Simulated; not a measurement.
## MoSeS (model structure) sheet: optical absorption

Wanted: the polarisability per area and the absorbance of a MoSeS (model structure) sheet. The cell was made here by substitution or stacking, whether or not such a phase is known.

Calculated with an electronic-structure code; DFT, PBE, plane-wave PAW, default files, scalar-relativistic, independent-particle optical response without local fields.

## Step 1: The starting structure

The cell holds 3 atoms: 1 Mo, 1 Se and 1 S. Cell: a = 3.287 Å, b = 3.287 Å, c = 30.293 Å, α = 90.0°, β = 90.0°, γ = 120.0°. The S of the upper face replaced by Se in a single layer of MoS2. Vacuum lies along c. The height across the vacuum is the one that the program set for its solve, not the one typed.

Structure file:

```cif
data_structure
_symmetry_space_group_name_H-M 'P 1'
_symmetry_Int_Tables_number 1
_cell_length_a 3.2865
_cell_length_b 3.2865
_cell_length_c 30.2928
_cell_angle_alpha 90.000
_cell_angle_beta 90.000
_cell_angle_gamma 120.000
_cell_volume 283.36
loop_
_atom_site_label
_atom_site_type_symbol
_atom_site_fract_x
_atom_site_fract_y
_atom_site_fract_z
_atom_site_occupancy
Mo1 Mo 0.00000 0.00000 0.31576 1
Se2 Se 0.66667 0.33333 0.36934 1
S3 S 0.66667 0.33333 0.26217 1
```

## Step 2: Relaxation

Spectra hang on bond lengths, so the cell is first brought to its minimum.

This step: DFT, PBE, plane-wave PAW, default files, scalar-relativistic, relaxation.

Contents of input.yaml:

```yaml
crystal:
  lattice:
    - [3.28653159, 0.0, 0.0]
    - [-1.6432658, 2.84621985, 0.0]
    - [0.0, 0.0, 19.130296]
  atoms:
    - { symbol: Mo, position: [0.0, 0.0, 0.5] }
    - { symbol: Se, position: [0.66666667, 0.33333333, 0.5848495] }
    - { symbol: S, position: [0.66666667, 0.33333333, 0.4151505] }
  periodic: [true, true, false]
kpoints:
  mp_grid: { grid: [9, 9, 1] }
scf:
  occupations: { method: fermi_dirac, width: 0.05 }
hamiltonian:
  xc: pbe
  pseudopotentials: { kind: paw }
output:
  forces: true
  stress: true
relax:
  f_tol: 0.02
  max_steps: 50
  cell: {}
```

Launch:

```console
$ dft run input.yaml --threads 4 --pin off --max-ram 8192MiB --backend cpu --events-out ev --progress --plain --runs-dir out
```

Numbers of over 12 decimals in the logs are rounded to 6 here.

Output:

```text
Warning: crystal.periodic: the lattice vector that does not repeat stood 0.000° off the slab's normal, 19.130 Å along it as the deck builds it. The run solves the slab on a vector along the normal, 30.293 Å long, with every atom where it was (on the deck's vector they left 15.88 Å outside them, and the widest stretch free of ions among them is 1.62 Å). A fractional position that the run reports is one of the run's ce [...]
crystal.periodic: the lattice vector that does not repeat stood 0.000° off the slab's normal, 19.130 Å along it as the deck builds it. The run solves the slab on a vector along the normal, 30.293 Å long, with every atom where it was (on the deck's vector they left 15.88 Å outside them, and the widest stretch free of ions among them is 1.62 Å). A fractional position that the run reports is one of the run's cell, which [...]
Engine: dft, x86_64-unknown-linux-gnu
Pseudopotentials: kind: paw
Pseudopotential: Mo, paw, valence charge 14, recommended cutoff 420 eV (normal), Mo.paw
Pseudopotential: Se, paw, valence charge 16, recommended cutoff 420 eV (normal), Se.paw
Pseudopotential: S, paw, valence charge 6, recommended cutoff 420 eV (normal), S.paw
Functional definition: PBE
  parameter kappa = 0.804
  parameter beta = 0.066725
  exchange = pbe_x(kappa = kappa, mu = beta*pi^2/3)
  correlation = pbe_c(beta = beta)
Crystal: 3 atoms, lattice volume = 283.365 Å³
Basis set: ecut = 420 eV, 5669 PW (Γ), exchange–correlation on 48×48×432 points (8 copies of the dense FFT grid, shifted against one another)
Bands: 22, of which v1, the nominal top of the filled ones, is band 18 counted from 1 (17 counted from 0)
Symmetry: 6 space group operations
Space group: P3m1 (ITA 156), of the structure as read, at distance tolerance 6.6e-5 Å
k-points: 12 of 81 (time reversal used)
Non-local potential: Mo, projectors of the file, l = 0: 3, l = 1: 2, l = 2: 2, l = 3: 1
Non-local potential: Se, projectors of the file, l = 0: 2, l = 1: 2, l = 2: 3, l = 3: 1
Non-local potential: S, projectors of the file, l = 0: 2, l = 1: 2, l = 2: 2
PAW form: soft (Blöchl's): semilocal exchange-correlation on the pseudo side does not see the compensation charge
PAW one-centre angular grid: Mo, 590 points (default); XC on 64 Gauss nodes
PAW one-centre angular grid: Se, 590 points (default); XC on 64 Gauss nodes
PAW one-centre angular grid: S, 110 points (default); XC on 64 Gauss nodes
Initial density: superposition of atomic densities (neutral atoms: chi_scale 0, normalization atom), corrected by the library's trained network
Initial wavefunctions: pseudopotential atomic-orbital guess
Functional: x = pbe(κ = 0.804, μ = 0.219515), c = pbe(β = 0.066725)
SCF iter   1: F=—  HF=-11329.382336 eV  |F-HF|=—  |Δ(HF+E_count)|=         —  Δρ=2.84e-3  dr2=1.54e-1  ethr=1.77e-3  ⟨swp⟩=13.3  Hψ=2085  notcnv=0
preconditioner: auto → Resta (q_TF=auto, 1.934 Å⁻¹)  ε∞=2.5  [insulator: Δε(μ)=1.484 eV  Ē_g=7.648 eV  σ=0.050 eV  W_gap=1.00  n_scr=18 (ndim 8)  ℏωp=9.4 eV  f_vac=0.768  D(μ)=0.00/eV (n_scr^D=0)  ε∞_Penn≈2.5  vacuum switching on, ρ_ref=4.2e-3 e/Å³]
SCF iter   2: F=—  HF=-11329.407064 eV  |F-HF|=—  |Δ(HF+E_count)|=   2.47e-2  Δρ=3.68e-3  dr2=3.69e-1  ethr=4.27e-4  ⟨swp⟩=4.2  Hψ=601  notcnv=0  recentre
SCF iter   3: F=—  HF=-11329.374788 eV  |F-HF|=—  |Δ(HF+E_count)|=   3.23e-2  Δρ=1.42e-3  dr2=4.87e-3  ethr=4.27e-4  ⟨swp⟩=3.0  Hψ=428  notcnv=0
SCF iter   4: F=—  HF=-11329.378235 eV  |F-HF|=—  |Δ(HF+E_count)|=   3.45e-3  Δρ=5.68e-4  dr2=2.84e-3  ethr=1.35e-5  ⟨swp⟩=3.5  Hψ=530  notcnv=0
SCF iter   5: F=—  HF=-11329.377955 eV  |F-HF|=—  |Δ(HF+E_count)|=   2.81e-4  Δρ=1.73e-4  dr2=1.84e-4  ethr=7.89e-6  ⟨swp⟩=2.5  Hψ=316  notcnv=0
SCF iter   6: F=—  HF=-11329.377944 eV  |F-HF|=—  |Δ(HF+E_count)|=   1.01e-5  Δρ=7.86e-5  dr2=1.54e-5  ethr=5.10e-7  ⟨swp⟩=3.3  Hψ=538  notcnv=0
SCF iter   7: F=—  HF=-11329.377880 eV  |F-HF|=—  |Δ(HF+E_count)|=   6.45e-5  Δρ=1.96e-5  dr2=1.76e-6  ethr=4.28e-8  ⟨swp⟩=3.0  Hψ=570  notcnv=0
SCF iter   8: F=—  HF=-11329.377880 eV  |F-HF|=—  |Δ(HF+E_count)|=   4.38e-7  Δρ=7.79e-6  dr2=2.24e-7  ethr=4.88e-9  ⟨swp⟩=3.1  Hψ=583  notcnv=0
SCF iter   9: F=-11329.377879 eV  HF=-11329.377879 eV  |F-HF|=5.88e-9  |Δ(HF+E_count)|=   8.10e-8  Δρ=2.25e-6  dr2=2.32e-8  ethr=2.78e-10  ⟨swp⟩=7.0  Hψ=1219  notcnv=0
SCF 1 converged in 9 iterations: F = -11329.377879 eV  dr2 = 2.32e-8
  greatest PAW one-centre occupation: 1.000 electrons in one spin orbital (limit 2), on the Se atom at site 1 (counted from 0), in its partial waves of l = 2
relax step   1: F+E_penalty+E_count = -11329.37787944 eV  Δ(F+E_penalty+E_count) = +0.000e0 eV  max|allowed force component| = 2.290e0 eV/Å  Δτ_max = 0.0000 Å  P = -1.733 N/m  Ω = 283.365 Å³  fix = [c, alpha, beta]  reactions: c -0.000 N/m  (9 SCF iters, dr2 threshold 1.00e-7 eV, accepted)
Crystal: 3 atoms, lattice volume = 277.654 Å³
Basis set: ecut = 420 eV, 5537 PW (Γ), exchange–correlation on 48×48×432 points (8 copies of the dense FFT grid, shifted against one another)
Initial density: handed on by an earlier stage of this run
Initial wavefunctions: those handed on with the density
iter 1 solved again at ethr=2.23e-4 eV; its pass at ethr=3.10e-3 eV (dr2=8.02e-2 eV) is discarded
SCF iter   1: F=—  HF=-11329.476828 eV  |F-HF|=—  |Δ(HF+E_count)|=         —  Δρ=3.85e-3  dr2=8.07e-2  ethr=2.23e-4  ⟨swp⟩=2.5  Hψ=2102  notcnv=0
preconditioner: auto → Resta (q_TF=auto, 1.941 Å⁻¹)  ε∞=2.5  [insulator: Δε(μ)=1.381 eV  Ē_g=7.818 eV  σ=0.050 eV  W_gap=1.00  n_scr=18 (ndim 8)  ℏωp=9.5 eV  f_vac=0.768  D(μ)=0.00/eV (n_scr^D=0)  ε∞_Penn≈2.5  vacuum switching on, ρ_ref=4.4e-3 e/Å³]
SCF iter   2: F=—  HF=-11329.480579 eV  |F-HF|=—  |Δ(HF+E_count)|=   3.75e-3  Δρ=2.77e-3  dr2=1.78e-1  ethr=2.23e-4  ⟨swp⟩=3.2  Hψ=439  notcnv=0
SCF iter   3: F=—  HF=-11329.466288 eV  |F-HF|=—  |Δ(HF+E_count)|=   1.43e-2  Δρ=1.63e-3  dr2=7.34e-3  ethr=2.23e-4  ⟨swp⟩=2.9  Hψ=427  notcnv=0
SCF iter   4: F=—  HF=-11329.466682 eV  |F-HF|=—  |Δ(HF+E_count)|=   3.95e-4  Δρ=5.79e-4  dr2=1.55e-3  ethr=2.04e-5  ⟨swp⟩=2.2  Hψ=468  notcnv=0
SCF iter   5: F=—  HF=-11329.466584 eV  |F-HF|=—  |Δ(HF+E_count)|=   9.79e-5  Δρ=3.49e-4  dr2=3.80e-4  ethr=4.31e-6  ⟨swp⟩=3.0  Hψ=380  notcnv=0
SCF iter   6: F=—  HF=-11329.466593 eV  |F-HF|=—  |Δ(HF+E_count)|=   8.67e-6  Δρ=1.53e-4  dr2=2.31e-4  ethr=1.06e-6  ⟨swp⟩=3.2  Hψ=505  notcnv=0
SCF iter   7: F=—  HF=-11329.466581 eV  |F-HF|=—  |Δ(HF+E_count)|=   1.17e-5  Δρ=3.64e-5  dr2=7.95e-6  ethr=6.41e-7  ⟨swp⟩=2.8  Hψ=359  notcnv=0
SCF iter   8: F=—  HF=-11329.466582 eV  |F-HF|=—  |Δ(HF+E_count)|=   5.41e-7  Δρ=1.31e-5  dr2=5.28e-7  ethr=2.21e-8  ⟨swp⟩=3.8  Hψ=652  notcnv=0
SCF iter   9: F=-11329.466582 eV  HF=-11329.466582 eV  |F-HF|=6.22e-8  |Δ(HF+E_count)|=   1.56e-7  Δρ=5.44e-6  dr2=9.32e-8  ethr=8.33e-10  ⟨swp⟩=7.1  Hψ=1233  notcnv=0
SCF 2 converged in 9 iterations: F = -11329.466582 eV  dr2 = 9.32e-8
relax step   2: F+E_penalty+E_count = -11329.46658173 eV  Δ(F+E_penalty+E_count) = -8.870e-2 eV  max|allowed force component| = 1.223e0 eV/Å  Δτ_max = 0.0887 Å  P = +0.090 N/m  Ω = 277.654 Å³  energy of the carried Pulay correction = +1.361e-4 eV  fix = [c, alpha, beta]  reactions: c +0.000 N/m  (9 SCF iters, dr2 threshold 3.00e-7 eV, accepted)
Crystal: 3 atoms, lattice volume = 277.278 Å³
Basis set: ecut = 420 eV, 5525 PW (Γ), exchange–correlation on 48×48×432 points (8 copies of the dense FFT grid, shifted against one another)
iter 1 solved again at ethr=2.51e-5 eV; its pass at ethr=3.10e-3 eV (dr2=9.05e-3 eV) is discarded
SCF iter   1: F=—  HF=-11329.495010 eV  |F-HF|=—  |Δ(HF+E_count)|=         —  Δρ=1.34e-3  dr2=8.81e-3  ethr=2.51e-5  ⟨swp⟩=3.0  Hψ=1821  notcnv=0
preconditioner: auto → Resta (q_TF=auto, 1.941 Å⁻¹)  ε∞=2.5  [insulator: Δε(μ)=1.578 eV  Ē_g=7.792 eV  σ=0.050 eV  W_gap=1.00  n_scr=18 (ndim 8)  ℏωp=9.5 eV  f_vac=0.768  D(μ)=0.00/eV (n_scr^D=0)  ε∞_Penn≈2.5  vacuum switching on, ρ_ref=4.4e-3 e/Å³]
SCF iter   2: F=—  HF=-11329.495418 eV  |F-HF|=—  |Δ(HF+E_count)|=   4.08e-4  Δρ=9.23e-4  dr2=1.98e-2  ethr=2.45e-5  ⟨swp⟩=2.9  Hψ=453  notcnv=0
SCF iter   3: F=—  HF=-11329.493861 eV  |F-HF|=—  |Δ(HF+E_count)|=   1.56e-3  Δρ=5.81e-4  dr2=1.03e-3  ethr=2.45e-5  ⟨swp⟩=2.8  Hψ=454  notcnv=0
SCF iter   4: F=—  HF=-11329.493796 eV  |F-HF|=—  |Δ(HF+E_count)|=   6.53e-5  Δρ=1.57e-4  dr2=3.75e-5  ethr=2.86e-6  ⟨swp⟩=3.1  Hψ=459  notcnv=0
SCF iter   5: F=—  HF=-11329.493805 eV  |F-HF|=—  |Δ(HF+E_count)|=   8.73e-6  Δρ=6.04e-5  dr2=2.12e-5  ethr=1.04e-7  ⟨swp⟩=3.8  Hψ=583  notcnv=0
SCF iter   6: F=—  HF=-11329.493804 eV  |F-HF|=—  |Δ(HF+E_count)|=   1.23e-6  Δρ=2.75e-5  dr2=5.39e-6  ethr=5.89e-8  ⟨swp⟩=2.8  Hψ=381  notcnv=0
SCF iter   7: F=—  HF=-11329.493803 eV  |F-HF|=—  |Δ(HF+E_count)|=   6.29e-7  Δρ=9.56e-6  dr2=4.36e-7  ethr=1.50e-8  ⟨swp⟩=2.5  Hψ=388  notcnv=0
SCF iter   8: F=-11329.493803 eV  HF=-11329.493803 eV  |F-HF|=7.80e-9  |Δ(HF+E_count)|=   4.90e-8  Δρ=2.19e-6  dr2=1.62e-8  ethr=8.33e-10  ⟨swp⟩=6.9  Hψ=1205  notcnv=0
SCF 3 converged in 8 iterations: F = -11329.493803 eV  dr2 = 1.62e-8
relax step   3: F+E_penalty+E_count = -11329.49380303 eV  Δ(F+E_penalty+E_count) = -2.722e-2 eV  max|allowed force component| = 1.174e-1 eV/Å  Δτ_max = 0.0306 Å  P = -0.191 N/m  Ω = 277.278 Å³  energy of the carried Pulay correction = +1.451e-4 eV  fix = [c, alpha, beta]  reactions: c -0.000 N/m  (8 SCF iters, dr2 threshold 3.00e-7 eV, accepted)
[...]
relax step   4: F+E_penalty+E_count = -11329.49440309 eV  Δ(F+E_penalty+E_count) = -6.001e-4 eV  max|allowed force component| = 3.404e-2 eV/Å  Δτ_max = 0.0073 Å  P = +0.049 N/m  Ω = 277.272 Å³  energy of the carried Pulay correction = +1.453e-4 eV  fix = [c, alpha, beta]  reactions: c +0.000 N/m  (6 SCF iters, dr2 threshold 3.00e-7 eV, accepted)
[...]
relax step   5: F+E_penalty+E_count = -11329.49444137 eV  Δ(F+E_penalty+E_count) = -3.827e-5 eV  max|allowed force component| = 8.252e-4 eV/Å  Δτ_max = 0.0015 Å  P = +0.000 N/m  Ω = 277.305 Å³  energy of the carried Pulay correction = +1.445e-4 eV  fix = [c, alpha, beta]  reactions: c +0.000 N/m  (5 SCF iters, dr2 threshold 7.24e-8 eV, accepted)
Initial wavefunctions: pseudopotential atomic-orbital guess (no wavefunctions were taken with the density)
iter 1 solved again at ethr=1.11e-7 eV; its pass at ethr=3.10e-3 eV (dr2=4.01e-5 eV) is discarded
SCF iter   1: F=—  HF=-11329.494281 eV  |F-HF|=—  |Δ(HF+E_count)|=         —  Δρ=1.38e-5  dr2=9.27e-8  ethr=1.11e-7  ⟨swp⟩=6.8  Hψ=3459  notcnv=0
preconditioner: auto → Resta (q_TF=auto, 1.941 Å⁻¹)  ε∞=2.5  [insulator: Δε(μ)=1.555 eV  Ē_g=7.811 eV  σ=0.050 eV  W_gap=1.00  n_scr=18 (ndim 8)  ℏωp=9.5 eV  f_vac=0.768  D(μ)=0.00/eV (n_scr^D=0)  ε∞_Penn≈2.5  vacuum switching on, ρ_ref=4.4e-3 e/Å³]
SCF iter   2: F=—  HF=-11329.494289 eV  |F-HF|=—  |Δ(HF+E_count)|=   7.77e-6  Δρ=6.90e-6  dr2=3.44e-8  ethr=2.57e-10  ⟨swp⟩=4.0  Hψ=671  notcnv=0
SCF iter   3: F=—  HF=-11329.494289 eV  |F-HF|=—  |Δ(HF+E_count)|=   2.46e-8  Δρ=2.97e-6  dr2=1.01e-7  ethr=9.55e-11  ⟨swp⟩=3.6  Hψ=506  notcnv=0  recentre
SCF iter   4: F=—  HF=-11329.494289 eV  |F-HF|=—  |Δ(HF+E_count)|=   5.37e-9  Δρ=1.31e-6  dr2=4.17e-9  ethr=9.55e-11  ⟨swp⟩=2.4  Hψ=346  notcnv=0
SCF iter   5: F=—  HF=-11329.494289 eV  |F-HF|=—  |Δ(HF+E_count)|=   1.48e-9  Δρ=2.60e-7  dr2=2.77e-10  ethr=1.16e-11  ⟨swp⟩=3.2  Hψ=491  notcnv=0
SCF iter   6: F=—  HF=-11329.494289 eV  |F-HF|=—  |Δ(HF+E_count)|=  8.19e-11  Δρ=1.74e-7  dr2=9.41e-11  ethr=1.00e-12  ⟨swp⟩=3.2  Hψ=450  notcnv=0
SCF iter   7: F=-11329.494289 eV  HF=-11329.494289 eV  |F-HF|=1.02e-10  |Δ(HF+E_count)|=  2.76e-10  Δρ=5.04e-8  dr2=7.57e-12  ethr=1.00e-12  ⟨swp⟩=8.9  Hψ=1762  notcnv=0
SCF 6 converged in 7 iterations: F = -11329.494289 eV  dr2 = 7.57e-12
relax step   6: F+E_penalty+E_count = -11329.49428920 eV  Δ(F+E_penalty+E_count) = +1.522e-4 eV  max|allowed force component| = 7.649e-4 eV/Å  Δτ_max = 0.0000 Å  P = +0.001 N/m  Ω = 277.305 Å³  fix = [c, alpha, beta]  reactions: c +0.000 N/m  stress off target by 1.16e-3 N/m on what of the cell is left free  SCF on the basis re-selected at this cell (its energy is not comparable with the rows above)  (7 SCF iters)
basis re-selected at this cell: Δ(F+E_penalty+E_count) = +1.522e-4 eV, ΔP = +0.001 N/m vs the last step (what re-selecting the basis moved, of the pressure what is left beyond the Pulay correction that the steps carried, after the strain that the cell walked since its last selection, with what the two solves' SCF thresholds leave and, on support functions, any second-order correction that the steps lacked; it is no m [...]
SCF converged after 7 iterations
Free energy (F): -11329.494289 eV
Harris-Foulkes:  -11329.494289 eV  (|F-HF|=1.02e-10)
Internal energy: -11329.494289 eV  (E = F + TS)
E sigma→0 (E₀):  -11329.494289 eV
Entropy (-TS):   -0.000000 eV (-0.000 meV/atom)
Fermi energy:    -4.852072 eV
--- Per-component energies (eV) ---
  E_band       = -1096.951123
  E_kinetic    = 666.468878
  E_local      = -81447.177849  (includes V_loc(G=0)·N_el)
  E_nonlocal   = -424.520291
  E_hartree    = 40226.572347
  E_xc         = -385.125219
  E_vxc        = -415.064379  (∫ρ·V_xc dr)
  E_paw        = -5712.751616  (= ΣΔE_a)
  E_vpaw       = 70.198334  (= ΣTr[D̂ρ^β])
  E_aug_tail   = -0.000558  (compensation charges beyond the density's cutoff)
  E_ewald      = 35747.040019
  E_smearing   = -0.000000  (= −TS)
  E_closure    = -0.000000  (closes the sum)
  Σ components = -11329.494289   (vs F -11329.494289, Δ=0.00e0)
--- Forces (eV/Å), atoms counted from 1 ---
  atom   1  Mo     0.00000000     0.00000000     0.00076505
  atom   2  Se    -0.00000000     0.00000000    -0.00058409
  atom   3  S     -0.00000000     0.00000000    -0.00018058
  max |Σ_I F_I| component: 3.78e-7 eV/Å
--- 2D stress c σ (N/m, compression-positive) ---
        0.001157      -0.000000      -0.000000
        0.000000       0.001157       0.000000
       -0.000000       0.000000       0.000000
  P = ½ c Tr σ = 0.0012 N/m
--- Relaxed structure (5 steps of the walk, 5 accepted, 1 SCFs on fresh bases) ---
  F+E_penalty+E_count = -11329.49428920 eV   max|allowed force component| = 7.649e-4 eV/Å   (the final SCF, on the basis selected at the relaxed cell)
  cell:  # Å, volume = 277.3052 Å³
    - [3.251203, 2.8557202184225276e-9, 0]
    - [-1.625602, 2.815624, 0]
    - [0, 0, 30.292784]
  atoms:
    - { symbol: Mo, position: [2.5331942538772792e-17, 0, 0.313821] }
    - { symbol: Se, position: [0.666667, 0.333333, 0.370072] }
    - { symbol: S, position: [0.666667, 0.333333, 0.263378] }
```

Wall time 18 s (4 threads of Intel Xeon Platinum 8259CL at 2.50GHz (Skylake/Cascade Lake), shared host); peak memory 0.64 GiB; 62 s of CPU time.

With the open boundary the program solves in a cell lengthened to 30.3 Å along the normal; volumes below are of that cell.

The steps of the relaxation:

| step | energy less that of the first step (eV) | largest force component (eV/Å) | volume (Å³) |
| --- | --- | --- | --- |
| 1 | 0.0000 | 2.2899 | 283.36 |
| 2 | -0.0887 | 1.2235 | 277.65 |
| 3 | -0.1159 | 0.1174 | 277.28 |
| 4 | -0.1165 | 0.0340 | 277.27 |
| 5 | -0.1166 | 0.0008 | 277.31 |
| 6* | -0.1164 | 0.0008 | 277.31 |

Relaxation steps marked * repeat the geometry before them on a plane-wave basis chosen anew for their cell, so energy and pressure can jump there.

Forces are held to the 6 operations that the run works with; a distortion that breaks them can't arise in this run.

| cell as run | before | after | change |
| --- | --- | --- | --- |
| a (Å) | 3.287 | 3.251 | -1.1 % |
| b (Å) | 3.287 | 3.251 | -1.1 % |

The atoms that moved most (Å, along periodic axes as changes of fractional coordinates times the final cell, across vacuum about the mean position):

| atom | dx | dy | dz | length |
| --- | --- | --- | --- | --- |
| Mo1 | 0.000 | 0.000 | -0.059 | 0.059 |
| S3 | 0.000 | 0.000 | 0.036 | 0.036 |
| Se2 | 0.000 | 0.000 | 0.022 | 0.022 |

Final coordinates:

```xyz
3
Lattice="3.2512 0.0000 0.0000 -1.6256 2.8156 0.0000 0.0000 0.0000 30.2928" Properties=species:S:1:pos:R:3
Mo    0.0000    0.0000    9.5065
Se    1.6256    0.9385   11.2105
S     1.6256    0.9385    7.9784
```

The relaxation ends with a largest force component of 7.6e-4 eV/Å.

(Part 1 of 2 ends here.)

[Logs are printed without paths, hosts, clocks, repeated set-up lines and the standing remarks that a program may print on its own settings, such as how far it seeks lower states.]

[Hosts, paths, dates, database ids (printed as entryN), source tags and the programs' standing remarks are cut or masked in the printed files.]
